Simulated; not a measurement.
## Bi2S3 (Bismuthinite): a band-gap study from PBE to G0W0 at the band limit

The study climbs from cheap functionals to G0W0 on Bi2S3 (Bismuthinite) and then asks what each convergence step is worth.

Calculated with an electronic-structure code; density functionals, hybrids, G0W0, plane waves, PAW.

The database entry behind the starting cell differs from later determinations by our own check (about 0.4 % long), so it need not match the best structure at ambient conditions.

## (1) The starting structure

It takes space group Pnma (No. 62, orthorhombic). The conventional cell has a = 11.345 Å, b = 3.994 Å, c = 11.193 Å, α = 90.00°, β = 90.00°, γ = 90.00°. Nearest to Bi lie 6 S at 2.67 to 3.07 Å. Nearest to Bi lie 7 S at 2.60 to 3.34 Å. Nearest to S lie 3 Bi at 2.70 to 2.76 Å. S has 5 Bi at 2.60 to 3.07 Å nearest. Nearest to S lie 5 Bi at 2.67 to 3.34 Å. Farther neighbours and most contacts between anions are not listed.

The cell and positions come from the Crystallography Open Database and are kept as given unless a step says otherwise. Spin-orbit coupling is left out unless a step names it. The default PAW set here is soft_2. Its files were made with PBE.

## (2) PBE bands

Levels along a band path, at the cheap level, show where the edges lie and whether the meshes to come will hold them.

This step: DFT, PBE, plane waves, PAW.

Input file input.yaml:

```yaml
crystal:
  lattice:
    - [11.345, 0.0, 0.0]
    - [0.0, 3.994, 0.0]
    - [0.0, 0.0, 11.193]
  atoms:
    - { symbol: Bi, position: [0.4835, 0.25, 0.3257] }
    - { symbol: Bi, position: [0.0165, 0.75, 0.8257] }
    - { symbol: Bi, position: [0.9835, 0.25, 0.1743] }
    - { symbol: Bi, position: [0.5165, 0.75, 0.6743] }
    - { symbol: Bi, position: [0.3407, 0.75, 0.0339] }
    - { symbol: Bi, position: [0.1593, 0.25, 0.5339] }
    - { symbol: Bi, position: [0.8407, 0.75, 0.4661] }
    - { symbol: Bi, position: [0.6593, 0.25, 0.9661] }
    - { symbol: S, position: [0.2835, 0.25, 0.1943] }
    - { symbol: S, position: [0.2165, 0.75, 0.6943] }
    - { symbol: S, position: [0.7835, 0.25, 0.3057] }
    - { symbol: S, position: [0.7165, 0.75, 0.8057] }
    - { symbol: S, position: [0.5495, 0.75, 0.1286] }
    - { symbol: S, position: [0.9505, 0.25, 0.6286] }
    - { symbol: S, position: [0.0495, 0.75, 0.3714] }
    - { symbol: S, position: [0.4505, 0.25, 0.8714] }
    - { symbol: S, position: [0.3767, 0.75, 0.4414] }
    - { symbol: S, position: [0.1233, 0.25, 0.9414] }
    - { symbol: S, position: [0.8767, 0.75, 0.0586] }
    - { symbol: S, position: [0.6233, 0.25, 0.5586] }
kpoints:
  mp_grid: { grid: [2, 6, 2] }
  band_path:
    path:
      - [[0.0, 0.0, 0.0], [0.5, 0.0, 0.0], [0.5, 0.5, 0.0], [0.0, 0.5, 0.0], [0.0, 0.0, 0.0], [0.0, 0.0, 0.5], [0.5, 0.0, 0.5], [0.5, 0.5, 0.5], [0.0, 0.5, 0.5], [0.0, 0.0, 0.5]]
      - [[0.5, 0.0, 0.0], [0.5, 0.0, 0.5]]
      - [[0.0, 0.5, 0.0], [0.0, 0.5, 0.5]]
      - [[0.5, 0.5, 0.0], [0.5, 0.5, 0.5]]
    npoints: 6
hamiltonian:
  xc: pbe
scf:
  occupations: { method: fermi_dirac, width: 0.02 }
  n_extra_bands: 10
output:
  eigenvalues: true
  forces: true
  stress: true
```

Command:

```sh
dft run input.yaml --threads 32 --pin off --max-ram 129024MiB --backend cuda --events-out ev --progress --plain --runs-dir out --devices 1 --max-vram 157GiB  # rebuilt from the run's record
```

Numbers of over 12 decimals in the logs are rounded to 6 here.

Log:

```text
scf.n_extra_bands = 10 over 96 filled bands (N_el = 192.0): the run solves 106 bands
GPUs: using 1 of 1 available (devices: 1).
Engine: dft, aarch64-unknown-linux-gnu
Pseudopotentials: kind: paw
Pseudopotential: Bi, paw, valence charge 15, recommended cutoff 420 eV (normal), Bi.paw
Pseudopotential: S, paw, valence charge 6, recommended cutoff 420 eV (normal), S.paw
Functional definition: PBE
  parameter kappa = 0.804
  parameter beta = 0.066725
  exchange = pbe_x(kappa = kappa, mu = beta*pi^2/3)
  correlation = pbe_c(beta = beta)
device memory: the entry about to start is reckoned to put 20.6 GiB on a device that reports 182.5 GiB free (of which the cap on the GPU budget leaves the run 157.0 GiB)
GPU FFT provider: cuFFT
GPU libraries: cuBLAS 13.8.1, cuFFT 12.4.0, cuSOLVER 12.3.2
GPU matrix products: emulated (plane waves: as basis.precision tells), large ones in fixed point in workspaces of 1.00 GiB
Crystal: 20 atoms, lattice volume = 507.176 Å³
Basis set: ecut = 420 eV, 9929 PW (Γ), exchange–correlation on 160×54×150 points (8 copies of the dense FFT grid, shifted against one another)
Bands: 106, of which v1, the nominal top of the filled ones, is band 96 counted from 1 (95 counted from 0)
Symmetry: 8 space group operations
Space group: Pnma (ITA 62), of the structure as read, at distance tolerance 8.0e-5 Å
k-points: 16 of 24
Non-local potential: Bi, projectors of the file, l = 0: 2, l = 1: 2, l = 2: 2, l = 3: 2
Non-local potential: S, projectors of the file, l = 0: 2, l = 1: 2, l = 2: 2
PAW form: soft (Blöchl's): semilocal exchange-correlation on the pseudo side does not see the compensation charge
PAW one-centre angular grid: Bi, 590 points (default); XC on 64 Gauss nodes
PAW one-centre angular grid: S, 110 points (default); XC on 64 Gauss nodes
Initial density: superposition of atomic densities (neutral atoms: chi_scale 0, normalization atom), corrected by the library's trained network
Initial wavefunctions: pseudopotential atomic-orbital guess
GPU buffer pool allocated for 162000 grid points (all kernels)
GPU transforms: local potential and band sums: pruned to the plane-wave sphere, on 75×27×75
Functional: x = pbe(κ = 0.804, μ = 0.219515), c = pbe(β = 0.066725)
SCF iter   1: F=—  HF=-110004.219237 eV  |F-HF|=—  |Δ(HF+E_count)|=         —  Δρ=1.23e-3  dr2=6.82e-3  ethr=1.77e-3  ⟨swp⟩=6.3  Hψ=6921  notcnv=0
preconditioner: auto → Resta (q_TF=auto, 2.321 Å⁻¹)  ε∞=3.3  [insulator: Δε(μ)=1.425 eV  Ē_g=15.077 eV  σ=0.020 eV  W_gap=1.00  n_scr=114 (ndim 8)  ℏωp=22.8 eV  f_vac=0.012  D(μ)=0.00/eV (n_scr^D=0)  ε∞_Penn≈3.3]
SCF iter   2: F=—  HF=-110004.216437 eV  |F-HF|=—  |Δ(HF+E_count)|=   2.80e-3  Δρ=6.70e-4  dr2=1.28e-3  ethr=3.55e-6  ⟨swp⟩=2.2  Hψ=3666  notcnv=0  defer=60
SCF iter   3: F=—  HF=-110004.217666 eV  |F-HF|=—  |Δ(HF+E_count)|=   1.23e-3  Δρ=3.34e-4  dr2=3.29e-4  ethr=6.64e-7  ⟨swp⟩=3.0  Hψ=3299  notcnv=0  defer=60
SCF iter   4: F=—  HF=-110004.218412 eV  |F-HF|=—  |Δ(HF+E_count)|=   7.46e-4  Δρ=6.68e-5  dr2=2.37e-5  ethr=1.71e-7  ⟨swp⟩=2.0  Hψ=2521  notcnv=0  defer=60
SCF iter   5: F=—  HF=-110004.218814 eV  |F-HF|=—  |Δ(HF+E_count)|=   4.01e-4  Δρ=2.39e-5  dr2=6.90e-6  ethr=1.23e-8  ⟨swp⟩=2.0  Hψ=3161  notcnv=0  defer=60
SCF iter   6: F=—  HF=-110004.218818 eV  |F-HF|=—  |Δ(HF+E_count)|=   4.42e-6  Δρ=8.46e-6  dr2=7.58e-7  ethr=3.59e-9  ⟨swp⟩=2.0  Hψ=2329  notcnv=0  defer=60
SCF iter   7: F=—  HF=-110004.218819 eV  |F-HF|=—  |Δ(HF+E_count)|=   7.06e-7  Δρ=4.62e-6  dr2=1.83e-7  ethr=3.95e-10  ⟨swp⟩=2.4  Hψ=2784  notcnv=0  defer=60
SCF iter   8: F=-110004.218819 eV  HF=-110004.218819 eV  |F-HF|=2.11e-9  |Δ(HF+E_count)|=   4.63e-8  Δρ=1.84e-6  dr2=1.12e-8  ethr=5.21e-11  ⟨swp⟩=8.6  Hψ=7410  notcnv=0
SCF 1 converged in 8 iterations: F = -110004.218819 eV  dr2 = 1.12e-8
[...]
concurrent solve slots: 26 of 32 are kept, ahead of what memory takes: no pass of the eigensolver takes more rounds on 26
device memory: the entry about to start is reckoned to put 18.6 GiB on a device that reports 182.5 GiB free (of which the cap on the GPU budget leaves the run 157.0 GiB)
NSCF: frozen V_eff on 76 k-points
SCF converged after 8 iterations
Free energy (F): -110004.218819 eV
Harris-Foulkes:  -110004.218819 eV  (|F-HF|=2.11e-9)
Internal energy: -110004.218819 eV  (E = F + TS)
E sigma→0 (E₀):  -110004.218819 eV
Fermi energy:    8.281720 eV
--- Per-component energies (eV) ---
  E_band       = -931.240547
  E_kinetic    = 3683.815576
  E_local      = -14399.547381  (includes V_loc(G=0)·N_el)
  E_nonlocal   = 4843.263908
  E_hartree    = 4747.786072
  E_xc         = -2379.065558
  E_vxc        = -2205.782591  (∫ρ·V_xc dr)
  E_paw        = -92506.944085  (= ΣΔE_a)
  E_vpaw       = -2348.566555  (= ΣTr[D̂ρ^β])
  E_aug_tail   = -0.003399  (compensation charges beyond the density's cutoff)
  E_ewald      = -13993.523952
  E_smearing   = -0.000000  (= −TS)
  E_closure    = -0.000000  (closes the sum)
  Σ components = -110004.218819   (vs F -110004.218819, Δ=0.00e0)
--- Forces (eV/Å), atoms counted from 1 ---
  atom   1  Bi     0.15686016    -0.00000000    -0.06437339
  atom   2  Bi    -0.15686016    -0.00000000    -0.06437339
  atom   3  Bi     0.15686016     0.00000000     0.06437339
  atom   4  Bi    -0.15686016     0.00000000     0.06437339
  atom   5  Bi    -0.16193455    -0.00000000    -0.04248117
  atom   6  Bi     0.16193455    -0.00000000    -0.04248117
  atom   7  Bi    -0.16193455     0.00000000     0.04248117
  atom   8  Bi     0.16193455     0.00000000     0.04248117
  atom   9  S      0.00492576     0.00000000    -0.12811962
  atom  10  S     -0.00492576     0.00000000    -0.12811962
  atom  11  S      0.00492576    -0.00000000     0.12811962
  atom  12  S     -0.00492576    -0.00000000     0.12811962
  atom  13  S      0.13090397    -0.00000000     0.07114709
  atom  14  S     -0.13090397    -0.00000000     0.07114709
  atom  15  S      0.13090397     0.00000000    -0.07114709
  atom  16  S     -0.13090397    -0.00000000    -0.07114709
  atom  17  S     -0.04092665     0.00000000     0.18576503
  atom  18  S      0.04092665    -0.00000000     0.18576503
  atom  19  S     -0.04092665     0.00000000    -0.18576503
  atom  20  S      0.04092665    -0.00000000    -0.18576503
  max |Σ_I F_I| component: 5.55e-17 eV/Å
--- Stress (GPa, compression-positive) ---
        1.940415       0.000000      -0.000000
        0.000000       1.494432       0.000000
       -0.000000       0.000000       1.143425
  P = ⅓ Tr σ = 1.5261 GPa (15.261 kbar)
--- Band table (eV; the first three rows and the last of 16) ---
[... rows of the band table ...]
```

It took 3.5 s on 1 × NVIDIA GB200 with 32 threads of Arm Neoverse V2, shared host; peak memory 1.2 GiB; 15 s of CPU time.

In the SCF lines HF is the Harris–Foulkes energy and dr2 the Hartree energy of the density residual, in eV; the loop may stop once dr2 is under the threshold and the program's other checks hold. Hψ counts applications of the Hamiltonian.

This step gave:

```yaml
pressure: 1.526 GPa
filled_bands: 96
gap: 1.391 eV
valence_top_at: k = (0.333, 0.000, 0.000)
conduction_bottom_at: k = (0.000, 0.000, 0.083)
least_direct_gap: 1.426 eV
```

The gap is indirect, with the least direct gap 0.04 eV higher.

Electronic bands along the path, in eV, zero at the top of the highest nominally filled band:

```tsv
point	band 93	band 94	band 95	band 96	band 97	band 98	band 99	band 100
Γ	-0.23	-0.22	-0.16	-0.11	1.40	1.72	1.87	2.13
halfway	-0.30	-0.27	-0.14	-0.01	1.62	1.65	1.92	2.00
X	-0.31	-0.31	-0.03	-0.03	1.73	1.73	1.93	1.93
halfway	-0.43	-0.43	-0.38	-0.38	1.70	1.70	2.73	2.73
S	-0.37	-0.37	-0.37	-0.37	2.44	2.44	2.44	2.44
halfway	-0.47	-0.47	-0.32	-0.32	2.31	2.31	2.45	2.45
Y	-0.52	-0.52	-0.27	-0.27	2.30	2.30	2.39	2.39
halfway	-0.49	-0.39	-0.30	-0.22	1.61	2.14	2.51	2.71
Γ	-0.23	-0.22	-0.16	-0.11	1.40	1.72	1.87	2.13
halfway	-0.36	-0.35	-0.14	-0.02	1.41	1.70	2.01	2.28
Z	-0.33	-0.33	-0.11	-0.11	1.56	1.56	2.33	2.33
halfway	-0.32	-0.32	-0.12	-0.12	1.60	1.60	2.30	2.30
U	-0.26	-0.26	-0.16	-0.16	1.64	1.64	2.27	2.27
halfway	-0.32	-0.32	-0.22	-0.22	2.31	2.31	2.35	2.35
R	-0.62	-0.62	-0.62	-0.62	2.26	2.26	2.26	2.26
halfway	-0.64	-0.64	-0.47	-0.47	2.10	2.10	2.33	2.33
T	-0.56	-0.56	-0.38	-0.38	1.99	1.99	2.33	2.33
halfway	-0.41	-0.41	-0.22	-0.22	2.08	2.08	2.21	2.21
Z	-0.33	-0.33	-0.11	-0.11	1.56	1.56	2.33	2.33
jump to X	-0.31	-0.31	-0.03	-0.03	1.73	1.73	1.93	1.93
halfway	-0.28	-0.28	-0.06	-0.06	1.64	1.64	2.16	2.16
U	-0.26	-0.26	-0.16	-0.16	1.64	1.64	2.27	2.27
jump to Y	-0.52	-0.52	-0.27	-0.27	2.30	2.30	2.39	2.39
halfway	-0.51	-0.51	-0.43	-0.43	2.09	2.09	2.33	2.33
T	-0.56	-0.56	-0.38	-0.38	1.99	1.99	2.33	2.33
jump to S	-0.37	-0.37	-0.37	-0.37	2.44	2.44	2.44	2.44
```

The electronic bands as a text plot (rows in eV):

```
    2.7 |      ++++      ++++
    2.5 |          +++  ++++                     +         +  +
    2.3 |     +     +++++   +   ++++++  ++++ ++++ +  +++  + ++ ++
    2.2 |+   +            ++ +++       +  ++++     +++   + +
    2.0 | +       +     +    +  +     ++      +++  ++   +   ++
    1.9 |++++++               ++      +          ++   ++
    1.7 |++++  +++       +  + +++                       ++
    1.6 | +               ++     +++++                    +
    1.4 |+                   ++++
    1.2 |
    1.1 |
    0.9 |
    0.8 |
    0.6 |
    0.5 |
    0.3 |
    0.2 |
    0.0 |*****                 ***                      **
   -0.2 |**             ******************         *****  *
   -0.3 |*************** ***** *******  ***    ****  ******* **
   -0.5 |      **** *************     **  **  *   ******** **  *
   -0.6 |     ****      **       *****    ***********     *  *  *
   -0.8 |         *  ***                         *         **
   -0.9 |          **                      ******            ****
         Γ X        S Y        Γ  Z U        R  T      Z|XU|YT|SR
```

## (3) LDA

Another semilocal functional, at almost no cost, to see the spread among them.

This step: DFT, LDA, plane waves, PAW.

Edit input.yaml of step 2 so:

```diff
@@ -30,11 +30,18 @@
     path:
-      - [[0.0, 0.0, 0.0], [0.5, 0.0, 0.0], [0.5, 0.5, 0.0], [0.0, 0.5, 0.0], [0.0, 0.0, 0.0], [0.0, 0.0, 0.5], [0.5, 0.0, 0.5], [0.5, 0.5, 0.5], [0.0, 0.5, 0.5], [0.0, 0.0, 0.5]]
-      - [[0.5, 0.0, 0.0], [0.5, 0.0, 0.5]]
-      - [[0.0, 0.5, 0.0], [0.0, 0.5, 0.5]]
-      - [[0.5, 0.5, 0.0], [0.5, 0.5, 0.5]]
-    npoints: 6
+      - [0.0, 0.0, 0.0]
+      - [0.5, 0.0, 0.0]
+      - [0.5, 0.5, 0.0]
+      - [0.0, 0.5, 0.0]
+      - [0.0, 0.0, 0.5]
+      - [0.5, 0.0, 0.5]
+      - [0.5, 0.5, 0.5]
+      - [0.0, 0.5, 0.5]
+      - [0.3333333333, 0.0, 0.0]
+      - [0.0, 0.0, 0.0833333333]
+      - [0.0, 0.0, 0.1666666667]
+    npoints: 1
 hamiltonian:
-  xc: pbe
+  xc: lda
 scf:
-  occupations: { method: fermi_dirac, width: 0.02 }
+  occupations: { method: fixed }
   n_extra_bands: 10
```

Log:

```text
[...]
GPUs: using 1 of 1 available (devices: 1).
[...]
GPU FFT provider: cuFFT
GPU libraries: cuBLAS 13.8.1, cuFFT 12.4.0, cuSOLVER 12.3.2
[...]
Crystal: 20 atoms, lattice volume = 507.176 Å³
Basis set: ecut = 420 eV, 9929 PW (Γ)
Bands: 106, of which v1, the nominal top of the filled ones, is band 96 counted from 1 (95 counted from 0)
[...]
atom  19  S      0.04873668     0.00000000    -0.13113734
  atom  20  S     -0.04873668     0.00000000    -0.13113734
  max |Σ_I F_I| component: 3.47e-17 eV/Å
--- Stress (GPa, compression-positive) ---
       -2.523780      -0.000000       0.000000
       -0.000000      -3.082073      -0.000000
        0.000000      -0.000000      -3.453211
  P = ⅓ Tr σ = -3.0197 GPa (-30.197 kbar)
--- Band table (eV; the first three rows and the last of 16) ---
[... rows of the band table ...]
[key lines of the parts left out:]
SCF converged after 8 iterations
Free energy (F): -107128.580775 eV
Fermi energy:    7.286419 eV
```

Wall time 1.9 s (1 × NVIDIA GB200 with 32 threads); peak memory 1.2 GiB; 7.2 s of CPU time.

This step gave:

```
pressure             : -3.020 GPa
gap                  : 1.249 eV
valence top at       : k = (0.333, 0.000, 0.000)
conduction bottom at : k = (0.000, 0.000, 0.167)
least direct gap     : 1.283 eV
```

The gap stands −0.14 eV against PBE.

## (4) PBEsol

This step: DFT, PBEsol, plane waves, PAW.

Edit input.yaml of step 3 so:

```diff
@@ -43,3 +43,3 @@
 hamiltonian:
-  xc: lda
+  xc: pbesol
 scf:
```

Log:

```text
[...]
GPUs: using 1 of 1 available (devices: 1).
[...]
GPU FFT provider: cuFFT
GPU libraries: cuBLAS 13.8.1, cuFFT 12.4.0, cuSOLVER 12.3.2
[...]
Crystal: 20 atoms, lattice volume = 507.176 Å³
Basis set: ecut = 420 eV, 9929 PW (Γ), exchange–correlation on 160×54×150 points (8 copies of the dense FFT grid, shifted against one another)
[...]
atom  19  S      0.00166802    -0.00000000    -0.16074045
  atom  20  S     -0.00166802     0.00000000    -0.16074045
  max |Σ_I F_I| component: 2.78e-17 eV/Å
--- Stress (GPa, compression-positive) ---
       -0.961319       0.000000       0.000000
        0.000000      -1.522117       0.000000
        0.000000       0.000000      -1.884782
  P = ⅓ Tr σ = -1.4561 GPa (-14.561 kbar)
--- Band table (eV; the first three rows and the last of 16) ---
[... rows of the band table ...]
[key lines of the parts left out:]
SCF converged after 8 iterations
Free energy (F): -108562.504815 eV
Fermi energy:    7.446878 eV
```

The job ended after 1.9 s (1 × NVIDIA GB200 with 32 threads; peak memory 1.2 GiB; 7.4 s of CPU time).

Numbers from this step:

```
pressure             : -1.456 GPa
gap                  : 1.306 eV
valence top at       : k = (0.333, 0.000, 0.000)
conduction bottom at : k = (0.000, 0.000, 0.167)
least direct gap     : 1.338 eV
```

The gap stands −0.09 eV against PBE.

## (5) PBE+SOC

The many-body steps leave out spin-orbit coupling, so its effect is taken from a two-component run, with twice the bands.

This step: DFT, PBE with spin-orbit coupling, plane waves, PAW.

Edit input.yaml of step 4 so:

```diff
@@ -43,6 +43,9 @@
 hamiltonian:
-  xc: pbesol
+  xc: pbe
 scf:
   occupations: { method: fixed }
-  n_extra_bands: 10
+  n_extra_bands: 20
+magnetization:
+  noncollinear: true
+  spin_orbit: true
 output:
```

Log:

```text
[...]
GPUs: using 1 of 1 available (devices: 1).
[...]
non-collinear run that drives no moment, with spin-orbit: no starting moment large enough to seed its density (crystal.atoms[].spin), no starting occupations that ask for one, no magnetisation constraint and no magnetic field, so the semilocal B_xc is pinned to zero
[...]
atom  20  S      0.08081529    -0.00000000    -0.15414266
  max |Σ_I F_I| component: 5.55e-17 eV/Å
--- Stress (GPa, compression-positive) ---
        2.239318      -0.000000      -0.000000
       -0.000000       1.994094      -0.000000
       -0.000000      -0.000000       1.649576
  P = ⅓ Tr σ = 1.9610 GPa (19.610 kbar)
--- Band table (eV; the first three rows and the last of 16) ---
[... rows of the band table ...]
[key lines of the parts left out:]
SCF converged after 10 iterations
Magnetization: |M| = 0.0000 μB,  M = (+0.0000, +0.0000, +0.0000) μB
Free energy (F): -110336.914861 eV
Fermi energy:    7.499769 eV
```

Elapsed: 4.8 s, on 1 × NVIDIA GB200 with 32 threads; peak memory 2.2 GiB; 27 s of CPU time.

This step gave:

```yaml
pressure: 1.961 GPa
gap: 0.9537 eV
valence_top_at: k = (0.333, 0.000, 0.000)
conduction_bottom_at: k = (0.000, 0.000, 0.167)
least_direct_gap: 0.9854 eV
```

The gap stands −0.44 eV against PBE.

## (6) HSE06

HSE06 mixes in a quarter of exact exchange at short range. Exchange couples all pairs of k points, which makes a full band path dear, so levels are read on the mesh and at chosen points.

This step: DFT, HSE06, plane waves, PAW.

Edit input.yaml of step 5 so:

```diff
@@ -27,3 +27,3 @@
 kpoints:
-  mp_grid: { grid: [2, 6, 2] }
+  mp_grid: { grid: [2, 4, 2] }
   band_path:
@@ -43,12 +43,7 @@
 hamiltonian:
-  xc: pbe
+  xc: hse06
 scf:
   occupations: { method: fixed }
-  n_extra_bands: 20
-magnetization:
-  noncollinear: true
-  spin_orbit: true
+  n_extra_bands: 10
 output:
   eigenvalues: true
-  forces: true
-  stress: true
```

Log:

```text
[...]
GPUs: using 1 of 1 available (devices: 1).
[...]
davidson cushion auto → on  (no smearing: the cushion is to keep the highest requested band from converging to the state above it; pin scf.eigensolver.cushion to override)
[...]
GPU FFT provider: cuFFT
GPU libraries: cuBLAS 13.8.1, cuFFT 12.4.0, cuSOLVER 12.3.2
[...]
Crystal: 20 atoms, lattice volume = 507.176 Å³
Basis set: ecut = 420 eV, 9929 PW (Γ)
[...]
Stability not checked: this state was not tested for a lower state beside it, because the functional holds exact exchange (a hybrid, or Hartree-Fock), whose exchange loop this test does not read (fock_operator; see scf.lower_state_search)
Free energy (F): -110039.689029 eV
Frozen-core exchange: fock
[...]
Internal energy: -110039.689029 eV  (E = F + TS)
E sigma→0 (E₀):  -110039.689029 eV
Fermi energy:    7.065291 eV
[...]
--- Band table (eV; the first three rows and the last of 12) ---
[... rows of the band table ...]
```

Elapsed: 22 s, on 1 × NVIDIA GB200 with 32 threads; peak memory 3.3 GiB.

Numbers from this step:

```yaml
gap: 2.008 eV
valence_top_at: k = (0.333, 0.000, 0.000)
conduction_bottom_at: Γ
least_direct_gap: 2.036 eV
```

The gap stands +0.62 eV against PBE.

(Part 1 of 3 ends here.)

[Paths, hosts, dates, memory and timing lines, banners, echoed tables and standing remarks are left out of the program output.]

[Logs are printed without paths, hosts, clocks, repeated set-up lines and the standing remarks that a program may print on its own settings, such as how far it seeks lower states.]

[Runs of the session that timed out or met a known fault of the program may be left out.]

[Cells called generated may have been cut or substituted from an entry of the Crystallography Open Database or the Materials Project.]

[Hosts, paths, dates, database ids (printed as entryN), source tags and the programs' standing remarks are cut or masked in the printed files.]
